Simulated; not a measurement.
# Optical response of a layer of TiBr (model structure), part 2 of 2

Aim: how much light one layer of TiBr (model structure) absorbs, and at which energies. The structure is a model built here, which may or may not match a known phase.

DFT, PBE, plane-wave PAW, default files, scalar-relativistic, independent-particle optical response without local fields.

So far. Step 3 (Ground state and bands): There are states at the Fermi level within the smearing, so the occupations stay smeared and the carriers get a Drude term.

**4. Spectrum**

With the density converged, the vertical transitions are summed over the zone.

This step: DFT, PBE, plane-wave PAW, default files, scalar-relativistic, independent-particle optical response without local fields.

Input file input.yaml:

```yaml
crystal:
  lattice:
    - [3.3048834522, 2.9e-09, 0.0]
    - [-1.6524417286, 2.8621130247, 0.0]
    - [0.0, 0.0, 20.79]
  atoms:
    - { symbol: Br, position: [0.0, 0.0, 0.3607413016] }
    - { symbol: Br, position: [0.3333333333, 0.6666666667, 0.6392586984] }
    - { symbol: Ti, position: [0.0, 0.0, 0.5525860815] }
    - { symbol: Ti, position: [0.3333333333, 0.6666666667, 0.4474139185] }
kpoints:
  mp_grid: { grid: [12, 12, 1] }
scf:
  occupations: { method: fermi_dirac, width: 0.05 }
hamiltonian:
  xc: pbe
  pseudopotentials: { kind: paw }
output:
  optics:
    e_range: [0, 12]
    de: 0.05
    sigma: 0.1
    drude_damping: 0.03
    nscf_kmesh: { grid: [21, 21, 1] }
    bands: { spectra_wanted_up_to: 12 }
```

On the command line:

```sh
$ dft run input.yaml --threads 4 --pin off --max-ram 8192MiB --backend cpu --events-out ev --progress --plain --runs-dir out
```

Numbers of over 12 decimals in the logs are rounded to 6 here.

The log of the run:

```text
[...]
Crystal: 4 atoms, lattice volume = 196.652 Å³
Basis set: ecut = 420 eV, 3885 PW (Γ)
Bands: 23, of which v1, the nominal top of the filled ones, is band 19 counted from 1 (18 counted from 0)
Symmetry: 12 space group operations
[...]
k-points: 19 of 144
[...]
SCF iter   1: F=—  HF=-10568.657097 eV  |F-HF|=—  |Δ(HF+E_count)|=         —  Δρ=3.13e-3  dr2=5.14e-2  ethr=1.77e-3  ⟨swp⟩=7.1  Hψ=2321  notcnv=0
[...]
SCF iter  10: F=-10568.652169 eV  HF=-10568.652169 eV  |F-HF|=1.82e-11  |Δ(HF+E_count)|=  9.09e-11  Δρ=2.95e-8  dr2=1.08e-12  ethr=1.00e-12  ⟨swp⟩=3.4  Hψ=1156  notcnv=0
SCF 1 converged in 10 iterations: F = -10568.652169 eV  dr2 = 1.08e-12
[...]
WARN: output.optics: on 2 of the rows wanted, those up to 12.000 eV, the energy-loss function is not bounded in the bands left out, and is left empty along some axis. In full: what the bands over the 64 summed would add to eps1, eps2 and the energy-loss function is held between a lower and an upper bound (7 Lanczos steps). eps1, eps2 and their loss function (loss_summed_bands) are given on every row as the summed ban [...]
SCF converged after 10 iterations
Free energy (F): -10568.652169 eV
[...]
Internal energy: -10568.628149 eV  (E = F + TS)
E sigma→0 (E₀):  -10568.640159 eV
Entropy (-TS):   -0.024019 eV (-6.005 meV/atom)
Fermi energy:    1.848459 eV
[...]
--- Band table (eV; the first three rows and the last of 19) ---
  k-point 0: bands = [... 15 lower, -0.5058, -0.4018, 0.7162, 2.0256, 2.0256, 2.6212, 2.6212, 2.6379]
  k-point 1: bands = [... 15 lower, -0.5885, -0.2344, 0.7784, 1.9538, 2.0431, 2.3106, 2.6761, 2.8551]
  k-point 2: bands = [... 15 lower, -0.8086, -0.1485, 0.9225, 1.7751, 2.0066, 2.1347, 2.8371, 2.9814]
  k-point 18: bands = [... 15 lower, -2.7431, 0.4942, 1.1651, 1.1651, 2.4659, 2.6327, 3.7796, 3.7796]
```

Elapsed: 23 s, on 4 threads of Intel Xeon 6975P-C (Granite Rapids), shared host; peak memory 1.6 GiB.

This step gave:

* strongest absorbance peak: 10.39 eV
* peak absorbance: 23.44 %
* bands summed: 64
* spectra valid up to: 18.30 eV
* program's estimate of the k-sum error in Im epsilon: 0.3 %
* electrons in the f-sum: 26.80

The absorbance of the free sheet, E ∥ x or y has structure finer than the step of the table below, so its rows give means over 0.25 eV, whole bins alone (the curve runs from 0.3 to 12 eV). Peaks (eV: height): 1.350: 18.4, 3.250: 20.3, 4.150: 13.6, 7.100: 13.5, 8.850: 16.5, 10.400: 23.4, 11.750: 15.2.

Absorbance of the free sheet, E ∥ x or y against photon energy; means over each step:

```csv
photon energy (eV),"absorbance of the free sheet, E ∥ x or y (%)"
0.50,4.22
0.75,5.46
1.00,8.35
1.25,14.4
1.50,12.1
1.75,5.08
2.00,5.76
2.25,4.23
2.50,5.36
2.75,8.54
3.00,13.2
3.25,18.1
3.50,9.45
3.75,10.9
4.00,11.3
4.25,10.8
4.50,8.60
4.75,7.72
5.00,7.14
5.25,9.81
5.50,7.79
5.75,7.00
6.00,7.98
6.25,9.34
6.50,12.0
6.75,11.9
7.00,13.0
7.25,11.2
7.50,7.89
7.75,7.04
8.00,7.96
8.25,9.69
8.50,12.5
8.75,15.0
9.00,14.8
9.25,11.3
9.50,9.98
9.75,14.0
10.00,18.8
10.25,22.5
10.50,21.5
10.75,19.0
11.00,19.9
11.25,17.0
11.50,12.9
11.75,14.7
```

The Im polarisability per area, E ∥ x or y has structure finer than the step of the table below, so its rows give means over 0.5 eV, whole bins alone (the curve runs from 0.3 to 12 eV). Peaks (eV: height): 0.90: 16.8, 1.35: 26.6, 3.25: 12.5, 10.40: 4.73.

The Im polarisability per area, E ∥ x or y by photon energy; means over each step:

photon energy (eV), Im polarisability per area, E ∥ x or y (Å) and a bar from the least value:
```
      1.0       15.1 ##############################
      1.5       15.3 ##############################
      2.0        4.4 ######
      2.5        3.7 ####
      3.0        8.2 ##############
      3.5        6.2 ##########
      4.0        5.3 ########
      4.5        3.3 ####
      5.0        2.6 ##
      5.5        2.6 ##
      6.0        2.3 #
      6.5        3.1 ###
      7.0        3.3 ###
      7.5        1.9 
      8.0        1.7 
      8.5        2.6 ##
      9.0        3.0 ###
      9.5        2.0 #
     10.0        3.7 ####
     10.5        4.1 #####
     11.0        3.5 ####
     11.5        2.3 #
```

The Re polarisability per area, E ∥ x or y by photon energy:

```csv
photon energy (eV),"Re polarisability per area, E ∥ x or y (Å)"
0.5,0.887
1.0,6.77
1.5,-10.4
2.0,-0.426
2.5,4.38
3.0,4.53
3.5,-2.31
4.0,0.293
4.5,-0.861
5.0,0.0546
5.5,-0.336
6.0,0.918
6.5,0.772
7.0,0.0902
7.5,-0.429
8.0,0.785
8.5,1.11
9.0,-0.183
9.5,0.705
10.0,1.49
10.5,-1.22
11.0,-1.34
11.5,-1.58
12.0,-1.42
```

**5. Summary of results**

```yaml
gap_on_the_path: 0 eV
strongest_absorbance_peak: 10.4 eV
peak_absorbance: 23.4 %
```

In words: At this level (PBE, independent particles) the TiBr sheet is metallic or nearly so and absorbs 4.2 % of green light at normal incidence. In the base run the highest peak of the absorbance, the carriers’ rise at the lowest energies apart, is 23.4 % of normally incident light, at 10.39 eV (E ∥ x, up to 12 eV). The carriers' damping of 0.03 eV is typed, not computed; it shapes the response at the lowest energies. The run has no spin polarisation; magnetic order or correlation, untested here, could change the spectrum. In the base run the cell is 20.8 Å high, and the in-plane polarisability is (ε − 1) times that height over 4π; a run in another cell uses its own height. Bands touch or overlap by little at this level, so the carriers are few and their weight hangs on smearing, mesh and functional. The Fermi-Dirac width of 0.05 eV acts as an electron temperature of 580 K in the carriers' term.

[Logs are printed without paths, hosts, clocks, repeated set-up lines and the standing remarks that a program may print on its own settings, such as how far it seeks lower states.]

[Hosts, paths, dates, database ids (printed as entryN), source tags and the programs' standing remarks are cut or masked in the printed files.]
